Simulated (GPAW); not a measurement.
# Cost against accuracy in the optics of SrCl2

Aim: to see which settings the spectrum of SrCl2 depends on, and what each costs.

Calculated with GPAW 26.7.0; DFT, LDA, plane-wave PAW (GPAW data sets), scalar-relativistic, RPA, optical limit.

Most raw output is cut from this account.

### 1. Starting point

The structure is cubic, space group Fm-3m (No. 225). Conventional cell: a = 6.977 Å, b = 6.977 Å, c = 6.977 Å, α = 90.00°, β = 90.00°, γ = 90.00°. Nearest to Sr lie 8 Cl at 3.02 Å. Cl has 4 Sr at 3.02 Å nearest. Farther neighbours and most contacts between anions are not listed.

### 2. Ground state

First the ground state: is it a metal or has it a gap?

This step: DFT, LDA, plane-wave PAW (GPAW data sets), scalar-relativistic, ground state (GPAW 26.7.0).

File gs.py:

```python
from ase import Atoms
from ase.dft.bandgap import bandgap
from gpaw import GPAW, PW, FermiDirac

atoms = Atoms(['Sr', 'Cl', 'Cl'],
              cell=[[0.00000000, 3.48835000, 3.48835000],
                    [3.48835000, 0.00000000, 3.48835000],
                    [3.48835000, 3.48835000, 0.00000000]],
              scaled_positions=[[0.00000000, 0.00000000, 0.00000000],
                                [0.75000000, 0.75000000, 0.75000000],
                                [0.25000000, 0.25000000, 0.25000000]],
              pbc=[True, True, True])
atoms.calc = GPAW(mode=PW(500), xc='LDA', kpts={'size': (6, 6, 6), 'gamma': True},
                  occupations=FermiDirac(0.05), maxiter=150, txt='gs.txt')
print('energy (eV)', atoms.get_potential_energy())
print('Fermi level (eV)', atoms.calc.get_fermi_level())
print('valence electrons', atoms.calc.get_number_of_electrons())
print('gap (eV)', bandgap(atoms.calc, output=None)[0])
print('direct gap (eV)', bandgap(atoms.calc, direct=True, output=None)[0])
atoms.calc.write('gs.gpw')
```

Launch:

```bash
$ OMP_NUM_THREADS=1 python gs.py
```

It took 7.9 s on 1 thread of Arm Neoverse V2, shared host; peak memory 0.15 GiB.

This step gave:

| Quantity | Value |
| --- | --- |
| energy | -14.05 eV |
| Fermi energy | 3.542 eV |
| gap on the k-mesh | 4.883 eV |
| direct gap on the mesh | 5.167 eV |
| electrons | 24 |

There is a gap, 4.88 eV on this mesh (points off the mesh can give less), so no carriers' term is needed.

### 3. Bands for the response

At the fixed density, many empty bands are solved on the mesh of the response, since the spectrum sums over them.

This step: DFT, LDA, plane-wave PAW (GPAW data sets), scalar-relativistic, bands at fixed density (GPAW 26.7.0).

File nscf.py:

```python
from ase.dft.bandgap import bandgap
from gpaw import GPAW, FermiDirac

calc = GPAW('gs.gpw').fixed_density(kpts={'size': (8, 8, 8), 'gamma': True}, nbands=31, convergence={'bands': 25},
                                    occupations=FermiDirac(0.001), txt='nscf.txt')
print('gap (eV)', bandgap(calc, output=None)[0])
print('direct gap (eV)', bandgap(calc, direct=True, output=None)[0])
calc.write('full.gpw', mode='all')
```

Launch:

```bash
$ OMP_NUM_THREADS=1 python nscf.py
```

Wall time 34 s (1 thread); peak memory 0.2 GiB.

### 4. Dielectric function, RPA

Transitions between filled and empty bands, summed over the zone, give the optical response, so mesh, band count and broadening shape it.

The induced potential is part of this response.

This step: DFT, LDA, plane-wave PAW (GPAW data sets), scalar-relativistic, RPA, optical limit (GPAW 26.7.0).

File df.py:

```python
from gpaw.response.df import DielectricFunction

df = DielectricFunction('full.gpw', frequencies={'type': 'nonlinear', 'domega0': 0.03, 'omega2': 8},
                        ecut=30,
                        eta=0.2,
                        nbands=25,
                        txt='df.txt')
for direction in ['x']:
    df.get_dielectric_function(xc='RPA', direction=direction, filename=f'df_{direction}.csv')
```

Launch:

```bash
$ OMP_NUM_THREADS=1 python df.py
```

Run time: 6.7 s. Hardware: 1 thread; peak memory 0.22 GiB.

Read-outs, printed or worked out from the files:

- electronic dielectric constant ε∞, mean over x, y and z (by symmetry where fewer were run): 2.829
- main peak of Im epsilon, first axis: 7.375 eV

Values under the direct gap are tails of Lorentzian lines. The Im ε, E ∥ x by photon energy; read off at these points:

```csv
photon energy (eV),"Im ε, E ∥ x"
0.000,0
0.250,0.00229
0.500,0.00461
0.750,0.00699
1.000,0.00946
1.250,0.0121
1.500,0.0148
1.750,0.0178
2.000,0.0210
2.250,0.0246
2.500,0.0286
2.750,0.0332
3.000,0.0385
3.250,0.0447
3.500,0.0521
3.750,0.0612
4.000,0.0728
4.250,0.0880
4.500,0.109
4.750,0.142
5.000,0.205
5.250,0.328
5.500,0.563
5.750,0.897
6.000,1.06
6.250,1.54
6.500,1.76
6.750,2.37
7.000,3.17
7.250,4.44
7.381,4.67
7.500,4.57
7.750,4.49
8.000,4.10
8.250,3.78
8.500,3.23
8.750,2.79
9.000,2.69
9.250,2.88
9.500,2.88
9.750,2.77
10.000,2.49
10.250,2.05
10.500,1.75
```

The Im ε, E ∥ x has its highest peak at 7.38 eV. 

### 5. Bootstrap kernel with scissors of 1 eV

A long-range kernel whose strength is iterated with ε.

This step: DFT, LDA, plane-wave PAW (GPAW data sets), scalar-relativistic, linear-response TDDFT with the bootstrap kernel, optical limit (GPAW 26.7.0).

df.py, as its differences from that of step 4:

```diff
@@ -6,4 +6,5 @@
                         nbands=25,
+                        eshift=1,
                         txt='df.txt')
 for direction in ['x']:
-    df.get_dielectric_function(xc='RPA', direction=direction, filename=f'df_{direction}.csv')
+    df.get_dielectric_function(xc='Bootstrap', direction=direction, filename=f'df_{direction}.csv')
```

Launch:

```bash
$ OMP_NUM_THREADS=1 python df.py
```

Elapsed: 6.7 s, on 1 thread; peak memory 0.22 GiB.

Read-outs, printed or worked out from the files:

* electronic dielectric constant ε∞, mean over x, y and z (by symmetry where fewer were run): 3.304
* main peak of Im epsilon, first axis: 7.751 eV

The runs together. Table of Im ε by photon energy; read off at these points:

```
photon energy (eV)  base run  bootstrap kernel with scissors of 1 eV
              0.00         0                                       0
              0.50   0.00461                                 0.00616
              1.00   0.00946                                  0.0126
              1.50    0.0148                                  0.0197
              2.00    0.0210                                  0.0279
              2.50    0.0286                                  0.0378
              3.00    0.0385                                  0.0503
              3.50    0.0521                                  0.0670
              4.00    0.0728                                  0.0905
              4.50     0.109                                   0.127
              5.00     0.205                                   0.188
              5.50     0.563                                   0.311
              6.00      1.06                                   0.695
              6.50      1.76                                    2.51
              7.00      3.17                                    5.17
              7.38      4.67                                    7.18
              7.50      4.57                                    7.56
              7.73      4.50                                    9.15
              8.00      4.10                                    8.67
              8.50      3.23                                    4.84
              9.00      2.69                                    3.43
              9.50      2.88                                    2.62
             10.00      2.49                                    2.57
             10.50      1.75                                    2.40
```

ε∞ goes from 2.83 to 3.30 and the main peak goes from 7.38 to 7.75 eV, at about the same cost with the bands' step included (this step alone took 6.7 s, against 6.7 s). Kernel and scissors change together here, so their effects are mixed.

### 6. ALDA kernel

The adiabatic LDA kernel adds short-range exchange and correlation to the response; in crystals it binds no excitons.

This step: DFT, LDA, plane-wave PAW (GPAW data sets), scalar-relativistic, linear-response TDDFT with the ALDA kernel, optical limit (GPAW 26.7.0).

File df.py:

```python
from gpaw.response.df import DielectricFunction

df = DielectricFunction('full.gpw', frequencies={'type': 'nonlinear', 'domega0': 0.03, 'omega2': 8},
                        ecut=30,
                        eta=0.2,
                        nbands=25,
                        txt='df.txt')
for direction in ['x']:
    df.get_dielectric_function(xc='ALDA', direction=direction, filename=f'df_{direction}.csv')
```

Launch:

```bash
$ OMP_NUM_THREADS=1 python df.py
```

Wall time 8 s (1 thread); peak memory 0.46 GiB.

Read-outs, printed or worked out from the files:

| Item | Value |
| --- | --- |
| electronic dielectric constant ε∞, mean over x, y and z (by symmetry where fewer were run) | 2.954 |
| main peak of Im epsilon, first axis | 7.361 eV |

The runs together. Im ε against photon energy; read off at these points:

```csv
photon energy (eV),base run,ALDA kernel
0.000,0,0
0.250,0.00229,0.00247
0.500,0.00461,0.00497
0.750,0.00699,0.00754
1.000,0.00946,0.0102
1.250,0.0121,0.0130
1.500,0.0148,0.0160
1.750,0.0178,0.0192
2.000,0.0210,0.0227
2.250,0.0246,0.0265
2.500,0.0286,0.0308
2.750,0.0332,0.0357
3.000,0.0385,0.0414
3.250,0.0447,0.0480
3.500,0.0521,0.0560
3.750,0.0612,0.0657
4.000,0.0728,0.0780
4.250,0.0880,0.0940
4.500,0.109,0.116
4.750,0.142,0.151
5.000,0.205,0.215
5.250,0.328,0.340
5.500,0.563,0.579
5.750,0.897,0.914
6.000,1.06,1.10
6.250,1.54,1.63
6.500,1.76,1.88
6.750,2.37,2.59
7.000,3.17,3.50
7.250,4.44,4.93
7.381,4.67,5.15
7.500,4.57,4.99
7.750,4.49,4.82
8.000,4.10,4.35
8.250,3.78,3.99
8.500,3.23,3.39
8.750,2.79,2.95
9.000,2.69,2.90
9.250,2.88,3.16
9.500,2.88,3.15
9.750,2.77,3.03
10.000,2.49,2.65
10.250,2.05,2.18
10.500,1.75,1.96
```

ε∞ goes from 2.83 to 2.95 and the main peak hardly moves (7.375 to 7.361 eV), at about the same cost with the bands' step included (this step alone took 8 s, against 6.7 s).

### 7. Long-range kernel, α = 0.2 with scissors of 0.5 eV

The long-range kernel −α/q² adds an attraction of electron and hole with one typed parameter; it suits continuum excitons, not bound series.

This step: DFT, LDA, plane-wave PAW (GPAW data sets), scalar-relativistic, linear-response TDDFT with the long-range kernel, α = 0.2, optical limit (GPAW 26.7.0).

df.py, as its differences from that of step 6:

```diff
@@ -6,4 +6,5 @@
                         nbands=25,
+                        eshift=0.5,
                         txt='df.txt')
 for direction in ['x']:
-    df.get_dielectric_function(xc='ALDA', direction=direction, filename=f'df_{direction}.csv')
+    df.get_dielectric_function(xc='LR0.2', direction=direction, filename=f'df_{direction}.csv')
```

Launch:

```bash
$ OMP_NUM_THREADS=1 python df.py
```

Wall time 6.8 s (1 thread); peak memory 0.22 GiB.

This step gave:

| Property | Result |
| --- | --- |
| electronic dielectric constant ε∞, mean over x, y and z (by symmetry where fewer were run) | 2.796 |
| main peak of Im epsilon, first axis | 7.842 eV |

The runs together. The Im ε by photon energy; read off at these points:

| photon energy (eV) | base run | long-range kernel, α = 0.2 with scissors of 0.5 eV |
| --- | --- | --- |
| 0.000 | 0 | 0 |
| 0.250 | 0.00229 | 0.00203 |
| 0.500 | 0.00461 | 0.00408 |
| 0.750 | 0.00699 | 0.00618 |
| 1.000 | 0.00946 | 0.00835 |
| 1.250 | 0.0121 | 0.0106 |
| 1.500 | 0.0148 | 0.0130 |
| 1.750 | 0.0178 | 0.0156 |
| 2.000 | 0.0210 | 0.0183 |
| 2.250 | 0.0246 | 0.0213 |
| 2.500 | 0.0286 | 0.0246 |
| 2.750 | 0.0332 | 0.0284 |
| 3.000 | 0.0385 | 0.0326 |
| 3.250 | 0.0447 | 0.0374 |
| 3.500 | 0.0521 | 0.0430 |
| 3.750 | 0.0612 | 0.0496 |
| 4.000 | 0.0728 | 0.0576 |
| 4.250 | 0.0880 | 0.0675 |
| 4.500 | 0.109 | 0.0801 |
| 4.750 | 0.142 | 0.0968 |
| 5.000 | 0.205 | 0.120 |
| 5.250 | 0.328 | 0.157 |
| 5.500 | 0.563 | 0.227 |
| 5.750 | 0.897 | 0.364 |
| 6.000 | 1.06 | 0.631 |
| 6.250 | 1.54 | 1.01 |
| 6.500 | 1.76 | 1.20 |
| 6.750 | 2.37 | 1.75 |
| 7.000 | 3.17 | 2.00 |
| 7.250 | 4.44 | 2.72 |
| 7.381 | 4.67 | 3.15 |
| 7.500 | 4.57 | 3.63 |
| 7.750 | 4.49 | 4.96 |
| 7.847 | 4.40 | 5.11 |
| 8.000 | 4.10 | 4.90 |
| 8.250 | 3.78 | 4.69 |
| 8.500 | 3.23 | 4.19 |
| 8.750 | 2.79 | 3.82 |
| 9.000 | 2.69 | 3.24 |
| 9.250 | 2.88 | 2.80 |
| 9.500 | 2.88 | 2.72 |
| 9.750 | 2.77 | 2.91 |
| 10.000 | 2.49 | 2.88 |
| 10.250 | 2.05 | 2.76 |
| 10.500 | 1.75 | 2.45 |

ε∞ goes from 2.83 to 2.80 and the main peak goes from 7.38 to 7.84 eV, at about the same cost with the bands' step included (this step alone took 6.8 s, against 6.7 s). Kernel and scissors change together here, so their effects are mixed.

### 8. Cost and result

Times include the step that made the bands; memory is that of the last step alone.

Times are for 1 thread of Arm Neoverse V2, shared host. Results by setting:

```csv
no.,run,"electronic dielectric constant ε∞, mean over x, y and z (by symmetry where fewer were run)","main peak of Im epsilon, first axis (eV)",time,memory (GiB)
1,"dielectric function, RPA",2.829,7.375,40 s,0.22
2,bootstrap kernel with scissors of 1 eV,3.304,7.751,40 s,0.22
3,ALDA kernel,2.954,7.361,42 s,0.46
4,"long-range kernel, α = 0.2 with scissors of 0.5 eV",2.796,7.842,41 s,0.22
```

### 9. Outcome

```
electronic dielectric constant ε∞, mean over x, y and z (by symmetry where fewer were run) (RPA) : 2.83
main peak of Im epsilon, first axis                                                              : 7.38 eV
```

What this shows: ε∞ moves most in “bootstrap kernel with scissors of 1 eV” (+17 %), “ALDA kernel” (+4 %) and “long-range kernel, α = 0.2 with scissors of 0.5 eV” (-1 %). On the mesh the gap is 4.88 eV and the least direct gap 5.17 eV, so on this mesh the band edges lie at different points. Across the runs of step 8 the electronic dielectric constant ε∞, mean over x, y and z (by symmetry where fewer were run) runs from 2.80 (long-range kernel, α = 0.2 with scissors of 0.5 eV) to 3.30 (bootstrap kernel with scissors of 1 eV). In the base spectrum excitons and phonon-assisted transitions are missing; LDA gaps are as a rule too small, which pulls the onset down and ε∞ up. Long-range and bootstrap kernels model the attraction of electron and hole only roughly. The sum runs over mesh points, so small or evenly spaced maxima can still be ripples of the mesh. The curves end at 11 eV, about where the summed bands run out.

[Machine, clock and banner lines and Python warnings are left out of the logs.]

[Logs are printed without paths, hosts, clocks, repeated set-up lines and the standing remarks that a program may print on its own settings, such as how far it seeks lower states.]

[Hosts, paths, dates, database ids (printed as entryN), source tags and the programs' standing remarks are cut or masked in the printed files.]
